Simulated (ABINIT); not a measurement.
# A GW chain in ABINIT: CaO (P6_3/mmc)

Wanted: ground state, empty states, screening and self-energy for CaO (P6_3/mmc).

Calculated with ABINIT 10.8.3; LDA and many-body steps on it, plane waves.

## (1) The structure

It takes space group P6_3/mmc (No. 194, hexagonal). The conventional cell has a = 3.992 Å, b = 3.992 Å, c = 4.785 Å, α = 90.00°, β = 90.00°, γ = 120.00°. Ca has 5 O at 2.30 to 2.39 Å nearest. Nearest to O lie 5 Ca at 2.30 to 2.39 Å. Farther neighbours and most contacts between anions are not listed.

The cell and positions are those that the Materials Project relaxed with its own functionals (PBE, PBE+U or r2SCAN), kept fixed. This is not the form that CaO usually takes at ambient conditions.

## (2) Ground state

This step: ABINIT 10.8.3; DFT, LDA, plane waves, norm-conserving pseudopotentials.

The ground-state density comes first.

The input, run.abi:

```
acell 3*1.0 Angstrom
rprim 
  3.991975824494 -0.000000000024 0.000000000000
  -1.995987912227 3.457152475317 0.000000000000
  0.000000000000 0.000000000000 4.784840010000
ntypat 2
znucl 20 8
natom 4
typat 1 1 2 2
xred 
  0.333333333333 0.666666666667 0.750000000000
  0.666666666667 0.333333333333 0.250000000000
  0.333333333333 0.666666666667 0.250000000000
  0.666666666667 0.333333333333 0.750000000000
pp_dirpath "pseudos"
pseudos "Ca.upf, O.upf"
ecut 36
ngkpt 6 6 4
nshiftk 1
shiftk 0 0 0
kptopt 1
chksymbreak 0
nband 22
occopt 1
tolvrs 1e-10
nstep 60
prtwf 0
optforces 0
optstress 0
indata_prefix "in"
outdata_prefix "out"
tmpdata_prefix "tmp"
```

Launch:

```console
OMP_NUM_THREADS=1 mpirun -n 8 abinit run.abi > log
```

Numbers of over 12 decimals in the logs are rounded to 6 here.

Output:

```text
.Version 10.8.3 of ABINIT. v10.8.2 released Aug 2026.

 Symmetries : space group P6_3/m m c (#194); Bravais hP (primitive hexag.)
================================================================================
 Values of the parameters that define the memory need of the present run
     intxc =       0    ionmov =       0      iscf =       7    lmnmax =       6
     lnmax =       6     mgfft =      50  mpssoang =       3    mqgrid =    3001
     natom =       4  nloc_mem =       1    nspden =       1   nspinor =       1
    nsppol =       1      nsym =      24    n1xccc =    2501    ntypat =       2
    occopt =       1   xclevel =       1
-    mband =          22        mffmem =           1         mkmem =           3
       mpw =        4632          nfft =      101250          nkpt =          21
================================================================================
  Rough estimation (10% accuracy) of disk space for files :
================================================================================

--------------------------------------------------------------------------------
------------- Echo of variables that govern the present computation ------------
--------------------------------------------------------------------------------
 -outvars: echo values of preprocessed input variables --------
            acell      1.8897261259E+00  1.8897261259E+00  1.8897261259E+00 Bohr

      chksymbreak           0
             ecut      3.60000000E+01 Hartree
-          fftalg         312

              ixc       -1012
              kpt      0.00000000E+00  0.00000000E+00  0.00000000E+00
                       1.66666667E-01  0.00000000E+00  0.00000000E+00
                       3.33333333E-01  0.00000000E+00  0.00000000E+00
                       5.00000000E-01  0.00000000E+00  0.00000000E+00
                       1.66666667E-01  1.66666667E-01  0.00000000E+00
                       3.33333333E-01  1.66666667E-01  0.00000000E+00
                       3.33333333E-01  3.33333333E-01  0.00000000E+00
                       0.00000000E+00  0.00000000E+00  2.50000000E-01
                       1.66666667E-01  0.00000000E+00  2.50000000E-01
   [... 10 further rows ...]
                       3.33333333E-01  1.66666667E-01  5.00000000E-01
                       3.33333333E-01  3.33333333E-01  5.00000000E-01
         kptrlatt        6    0    0      0    6    0      0    0    4
          kptrlen      3.61681487E+01
P           mkmem           3
            natom           4
            nband          22
            ngfft          45      45      50
             nkpt          21
            nstep          60
             nsym          24
           ntypat           2
              occ      2.000000  2.000000  2.000000  2.000000  2.000000  2.000000
                       2.000000  2.000000  2.000000  2.000000  2.000000  2.000000
                       2.000000  2.000000  2.000000  2.000000  0.000000  0.000000
                       0.000000  0.000000  0.000000  0.000000
        optforces           0
        optstress           0
            prtwf           0
            rprim      3.9919758245E+00 -2.4000000000E-11  0.0000000000E+00
[...]
spgroup         194

           tolvrs      1.00000000E-10

             xred      3.3333333333E-01  6.6666666667E-01  7.5000000000E-01
[...]
znucl       20.00000    8.00000

================================================================================

 chkinp: Checking input parameters for consistency.

================================================================================
== DATASET  1 ==================================================================
-   mpi_nproc: 8, omp_nthreads: 1 (-1 if OMP is not activated)

--- !DatasetInfo
iteration_state: {dtset: 1, }
dimensions: {natom: 4, nkpt: 21, mband: 22, nsppol: 1, nspinor: 1, nspden: 1, mpw: 4632, }
cutoff_energies: {ecut:  36.0, pawecutdg:  -1.0, }
electrons: {nelect:   3.20000000E+01, charge:   0.00000000E+00, occopt:   1.00000000E+00, tsmear:   1.00000000E-02, }

 Real(R)+Recip(G) space primitive vectors, cartesian coordinates (Bohr,Bohr^-1):
 R(1)=  7.5437410  0.0000000  0.0000000  G(1)=  0.1325602  0.0765337  0.0000000
 R(2)= -3.7718705  6.5330714  0.0000000  G(2)=  0.0000000  0.1530674  0.0000000
 R(3)=  0.0000000  0.0000000  9.0420372  G(3)=  0.0000000  0.0000000  0.1105945
 Unit cell volume ucvol=  4.4562594E+02 bohr^3
 Angles (23,13,12)=  9.00000000E+01  9.00000000E+01  1.20000000E+02 degrees

 getcut: wavevector=  0.0000  0.0000  0.0000  ngfft=  45  45  50
         ecut(hartree)=     36.000   => boxcut(ratio)=   2.04733

--- Pseudopotential description ------------------------------------------------
- Ca Generated using ONCVPSP code by D. R. Hamann
- 20.00000  10.00000  180309                  znucl, zion, pspdat
12 -1012 2 -1 1724                            pspcod,pspxc,lmax,lloc,mmax
     nproj     2     2     2
  pspatm : epsatm=   12.51424511
         --- l  ekb(1:nproj) -->
[...]
pspatm: atomic psp has been read  and splines computed

- O Generated using ONCVPSP code by D. R. Hamann
-  8.00000   6.00000  201201                  znucl, zion, pspdat
12 -1012 2 -1 926                             pspcod,pspxc,lmax,lloc,mmax
     nproj     2     2     1
  pspatm : epsatm=    6.27558587
         --- l  ekb(1:nproj) -->
[...]
2   -1.033686
 pspatm: atomic psp has been read  and splines computed

   1.20254918E+03                                ecore*ucvol(ha*bohr**3)
--------------------------------------------------------------------------------

_setup2: Arith. and geom. avg. npw (full set) are    4596.507    4596.494

================================================================================

--- !BeginCycle
iteration_state: {dtset: 1, }
solver: {iscf: 7, nstep: 60, nline: 4, wfoptalg: 0, }
tolerances: {tolvrs: 1.00E-10, }

     iter   Etot(hartree)      deltaE(h)  residm     vres2
 ETOT  1  -110.24515123411    -1.102E+02 8.268E-02 1.416E+03
 ETOT  2  -109.69102037968     5.541E-01 3.968E-02 3.282E+03
 ETOT  3  -110.62541608174    -9.344E-01 9.643E-03 8.857E+01
 ETOT  4  -110.64715296805    -2.174E-02 5.240E-03 1.648E+00
 ETOT  5  -110.64730940241    -1.564E-04 1.720E-03 2.132E-01
 ETOT  6  -110.64732300400    -1.360E-05 3.033E-03 7.156E-02
 ETOT  7  -110.64734378125    -2.078E-05 7.010E-04 7.167E-05
 ETOT  8  -110.64734384403    -6.279E-08 1.355E-03 2.965E-05
 ETOT  9  -110.64734385163    -7.600E-09 6.352E-04 6.789E-06
 ETOT 10  -110.64734385316    -1.532E-09 7.181E-04 1.090E-07
 ETOT 11  -110.64734385319    -2.345E-11 5.394E-04 5.207E-09
 ETOT 12  -110.64734385319    -1.194E-12 5.548E-04 4.360E-11

 At SCF step   12       vres2   =  4.36E-11 < tolvrs=  1.00E-10 =>converged.

--- !ResultsGS
iteration_state: {dtset: 1, }
comment   : Summary of ground state results
lattice_vectors:
- [  7.5437410,  -0.0000000,   0.0000000, ]
- [ -3.7718705,   6.5330714,   0.0000000, ]
- [  0.0000000,   0.0000000,   9.0420372, ]
lattice_lengths: [   7.54374,    7.54374,    9.04204, ]
lattice_angles: [ 90.000,  90.000, 120.000, ] # degrees, (23, 13, 12)
lattice_volume:   4.4562594E+02
convergence: {deltae: -1.194E-12, res2:  4.360E-11, residm:  5.548E-04, diffor:  0.000E+00, }
etotal    :  -1.10647344E+02
entropy   :   0.00000000E+00
fermie    :   1.17919067E-01
cartesian_stress_tensor: null
pressure_GPa: null
xred      :
- [  3.3333E-01,   6.6667E-01,   7.5000E-01, Ca]
- [  6.6667E-01,   3.3333E-01,   2.5000E-01, Ca]
- [  3.3333E-01,   6.6667E-01,   2.5000E-01,  O]
- [  6.6667E-01,   3.3333E-01,   7.5000E-01,  O]
cartesian_forces: null
force_length_stats: {min: null, max: null, mean: null, }

 Integrated electronic density in atomic spheres:
 ------------------------------------------------
 Atom  Sphere_radius  Integrated_density
[...]
4        2.00000          6.12600950
================================================================================

 ----iterations are completed or convergence reached----

 Mean square residual over all n,k,spin=   66.084E-07; max=  55.477E-05
 reduced coordinates (array xred) for    4 atoms
       0.333333333333      0.666666666667      0.750000000000
       0.666666666667      0.333333333333      0.250000000000
       0.333333333333      0.666666666667      0.250000000000
       0.666666666667      0.333333333333      0.750000000000
 rms dE/dt=  0.0000E+00; max dE/dt=  0.0000E+00; dE/dt below (all hartree)
    1       0.000000000000      0.000000000000      0.000000000000
    2       0.000000000000      0.000000000000      0.000000000000
    3       0.000000000000      0.000000000000      0.000000000000
    4       0.000000000000      0.000000000000      0.000000000000

 cartesian coordinates (angstrom) at end:
    1      1.333e-11     2.304768     3.588630
    2      1.995988     1.152384     1.196210
    3      1.333e-11     2.304768     1.196210
    4      1.995988     1.152384     3.588630
 length scales=  1.889726125908  1.889726125908  1.889726125908 bohr
              =  1.000000000000  1.000000000000  1.000000000000 angstroms
 prteigrs : about to open file out_EIG
 Fermi (or HOMO) energy (hartree) =   0.11792   Average Vxc (hartree)=  -0.36889
 Eigenvalues (hartree) for nkpt=  21  k points:
 kpt#   1, nband= 22, wtk=  0.00694, kpt=  0.0000  0.0000  0.0000 (reduced coord)
  -1.24828   -1.24318   -0.57186   -0.56237   -0.56237   -0.55481   -0.55481   -0.54976
  -0.43535   -0.42828    0.07369    0.07369    0.07526    0.07526    0.07742    0.11792
   0.22900    0.33928    0.33928    0.39865    0.39996    0.42659
 prteigrs : prtvol=0 or 1, do not print more k-points.

--- !EnergyTerms
iteration_state     : {dtset: 1, }
comment             : Components of total free energy in Hartree
kinetic             :  4.87578942484964E+01
hartree             :  2.66010262668719E+01
xc                  : -2.29131823169191E+01
Ewald energy        : -7.46763748494896E+01
psp_core            :  2.69856192135468E+00
local_psp           : -9.21173558016043E+01
non_local_psp       :  1.00208667810101E+00
total_energy        : -1.10647343853189E+02
total_energy_eV     : -3.01086761068100E+03
band_energy         : -1.24869675651116E+01

== END DATASET(S) ==============================================================
================================================================================

 -outvars: echo values of variables after computation  --------
           etotal     -1.1064734385E+02
            nband          22
             nkpt          21
          spgroup         194
 [... the other variables as echoed above ...]

 Calculation completed.
```

Wall time 17 s (8 MPI ranks of Arm Neoverse V1, shared host); peak memory 0.73 GiB.

Numbers from this step:

```
total energy               : -3010.8676 eV
gap                        : 3.023 eV
k of the valence top       : 0, 0, 0
k of the conduction bottom : 0, 0, 0
least direct gap           : 3.023 eV
```

The gap is direct, at Γ.

## (3) Empty states on the mesh, 3×3×2 mesh, 63 bands

The sums over transitions need many empty states on a uniform mesh; this step solves for them.

run.abi, as its differences from that of step 2:

```diff
@@ -17,3 +17,3 @@
 ecut 36
-ngkpt 6 6 4
+ngkpt 3 3 2
 nshiftk 1
@@ -22,9 +22,10 @@
 chksymbreak 0
-nband 22
-occopt 1
-tolvrs 1e-10
+iscf -2
+irdden 1
+istwfk *1
+nband 63
+nbdbuf 4
+tolwfr 1e-09
 nstep 60
-prtwf 0
-optforces 0
-optstress 0
+prtvol 0
 indata_prefix "in"
```

Output:

```text
.Version 10.8.3 of ABINIT. v10.8.2 released Aug 2026.

 Symmetries : space group P6_3/m m c (#194); Bravais hP (primitive hexag.)
[... echo of the input left out ...]
== DATASET  1 ==================================================================
-   mpi_nproc: 8, omp_nthreads: 1 (-1 if OMP is not activated)
-    --> not optimal distribution: autoparal keyword recommended in input file <--

--- !DatasetInfo
iteration_state: {dtset: 1, }
dimensions: {natom: 4, nkpt: 6, mband: 63, nsppol: 1, nspinor: 1, nspden: 1, mpw: 4632, }
cutoff_energies: {ecut:  36.0, pawecutdg:  -1.0, }
electrons: {nelect:   3.20000000E+01, charge:   0.00000000E+00, occopt:   1.00000000E+00, tsmear:   1.00000000E-02, }

 Real(R)+Recip(G) space primitive vectors, cartesian coordinates (Bohr,Bohr^-1):
 R(1)=  7.5437410  0.0000000  0.0000000  G(1)=  0.1325602  0.0765337  0.0000000
 R(2)= -3.7718705  6.5330714  0.0000000  G(2)=  0.0000000  0.1530674  0.0000000
 R(3)=  0.0000000  0.0000000  9.0420372  G(3)=  0.0000000  0.0000000  0.1105945
 Unit cell volume ucvol=  4.4562594E+02 bohr^3
 Angles (23,13,12)=  9.00000000E+01  9.00000000E+01  1.20000000E+02 degrees

 getcut: wavevector=  0.0000  0.0000  0.0000  ngfft=  45  45  50
         ecut(hartree)=     36.000   => boxcut(ratio)=   2.04733

--- Pseudopotential description ------------------------------------------------
- Ca Generated using ONCVPSP code by D. R. Hamann
- 20.00000  10.00000  180309                  znucl, zion, pspdat
12 -1012 2 -1 1724                            pspcod,pspxc,lmax,lloc,mmax
     nproj     2     2     2
  pspatm : epsatm=   12.51424511
         --- l  ekb(1:nproj) -->
             0   10.026170    0.975458
             1    2.942990    0.445396
             2   -3.490458   -1.115963
 pspatm: atomic psp has been read  and splines computed

- O Generated using ONCVPSP code by D. R. Hamann
-  8.00000   6.00000  201201                  znucl, zion, pspdat
12 -1012 2 -1 926                             pspcod,pspxc,lmax,lloc,mmax
     nproj     2     2     1
  pspatm : epsatm=    6.27558587
         --- l  ekb(1:nproj) -->
[...]
2   -1.033686
 pspatm: atomic psp has been read  and splines computed

--------------------------------------------------------------------------------

================================================================================
 prteigrs : about to open file out_EIG
 Non-SCF case, kpt    1 (  0.00000  0.00000  0.00000), residuals and eigenvalues=
  8.80E-11  1.08E-10  4.72E-10  1.13E-10  5.90E-10  5.68E-10  6.44E-10  9.94E-10
  5.38E-10  8.44E-10  3.15E-10  6.51E-10  3.50E-10  7.92E-10  4.47E-10  8.28E-10
  1.19E-10  3.77E-10  7.52E-10  1.04E-10  2.80E-10  2.86E-10  7.39E-10  1.37E-10
[...]
1.07E-10  6.23E-10  7.15E-10  8.01E-10  6.54E-09  1.13E-06  1.83E-05
 -1.2483E+00 -1.2432E+00 -5.7186E-01 -5.6237E-01 -5.6237E-01 -5.5481E-01
 -5.5481E-01 -5.4976E-01 -4.3535E-01 -4.2828E-01  7.3691E-02  7.3691E-02
  7.5264E-02  7.5264E-02  7.7420E-02  1.1792E-01  2.2900E-01  3.3928E-01
[...]
1.2331E+00  1.3271E+00  1.3271E+00  1.3529E+00  1.3529E+00  1.3727E+00
  1.3727E+00  1.4017E+00  1.4176E+00  1.4176E+00  1.4454E+00  1.4527E+00
[...]
prteigrs : prtvol=0 or 1, do not print more k-points.

--- !ResultsGS
iteration_state: {dtset: 1, }
comment   : Summary of ground state results
lattice_vectors:
- [  7.5437410,  -0.0000000,   0.0000000, ]
- [ -3.7718705,   6.5330714,   0.0000000, ]
- [  0.0000000,   0.0000000,   9.0420372, ]
lattice_lengths: [   7.54374,    7.54374,    9.04204, ]
lattice_angles: [ 90.000,  90.000, 120.000, ] # degrees, (23, 13, 12)
lattice_volume:   4.4562594E+02
convergence: {deltae:  0.000E+00, res2:  0.000E+00, residm:  9.940E-10, diffor:  0.000E+00, }
etotal    :  -1.10647344E+02
entropy   :   0.00000000E+00
fermie    :   1.17919067E-01
cartesian_stress_tensor: null
pressure_GPa: null
xred      :
- [  3.3333E-01,   6.6667E-01,   7.5000E-01, Ca]
- [  6.6667E-01,   3.3333E-01,   2.5000E-01, Ca]
- [  3.3333E-01,   6.6667E-01,   2.5000E-01,  O]
- [  6.6667E-01,   3.3333E-01,   7.5000E-01,  O]
cartesian_forces: null
force_length_stats: {min: null, max: null, mean: null, }

 Integrated electronic density in atomic spheres:
 ------------------------------------------------
 Atom  Sphere_radius  Integrated_density
[...]
================================================================================

 ----iterations are completed or convergence reached----

 Mean square residual over all n,k,spin=   45.369E-11; max=  99.401E-11
 reduced coordinates (array xred) for    4 atoms
[...]
0.333333333333      0.666666666667      0.250000000000
       0.666666666667      0.333333333333      0.750000000000

 cartesian coordinates (angstrom) at end:
    1      1.333e-11     2.304768     3.588630
    2      1.995988     1.152384     1.196210
    3      1.333e-11     2.304768     1.196210
    4      1.995988     1.152384     3.588630
 length scales=  1.889726125908  1.889726125908  1.889726125908 bohr
              =  1.000000000000  1.000000000000  1.000000000000 angstroms
 prteigrs : about to open file out_EIG
 Eigenvalues (hartree) for nkpt=   6  k points:
 kpt#   1, nband= 63, wtk=  0.05556, kpt=  0.0000  0.0000  0.0000 (reduced coord)
[...]
0.92159    0.96387    1.09456    1.11022    1.11022    1.12617    1.20022    1.21192
   1.23312    1.32714    1.32714    1.35290    1.35290    1.37272    1.37272    1.40169
   1.41764    1.41764    1.44537    1.45273    1.45273    1.51619    1.51622
 prteigrs : prtvol=0 or 1, do not print more k-points.

== END DATASET(S) ==============================================================
================================================================================

 -outvars: echo values of variables after computation  --------
            nband          63
             nkpt           6
          spgroup         194
 [... the other variables as echoed above ...]

 Calculation completed.
```

It took 9.1 s on 8 MPI ranks; peak memory 0.61 GiB.

This step gave:

| Quantity | Value |
| --- | --- |
| gap | 3.023 eV |
| k of the valence top | 0, 0, 0 |
| k of the conduction bottom | 0, 0, 0 |
| least direct gap | 3.023 eV |
| k points computed | 6 |
| lowest point of the top converged band, above the valence top | 35.18 eV |

On this mesh the gap is 3.023 eV.

[end of part 1 of 2]

[Paths, hosts, dates, memory and timing lines, banners, echoed tables and standing remarks are left out of the program output.]

[Logs are printed without paths, hosts, clocks, repeated set-up lines and the standing remarks that a program may print on its own settings, such as how far it seeks lower states.]

[Runs of the session that timed out or met a known fault of the program may be left out.]

[Hosts, paths, dates, database ids (printed as entryN), source tags and the programs' standing remarks are cut or masked in the printed files.]

[G0W0 gaps are taken among the corrected bands and points alone; a level outside them can change the order at an edge.]

[Where the unnamed code stands beside ABINIT at settings called matched, ABINIT's density can come from a denser mesh and the files from another edition; pairs whose starting gaps differed by over 0.03 eV were left out, so agreement reads better than it is.]
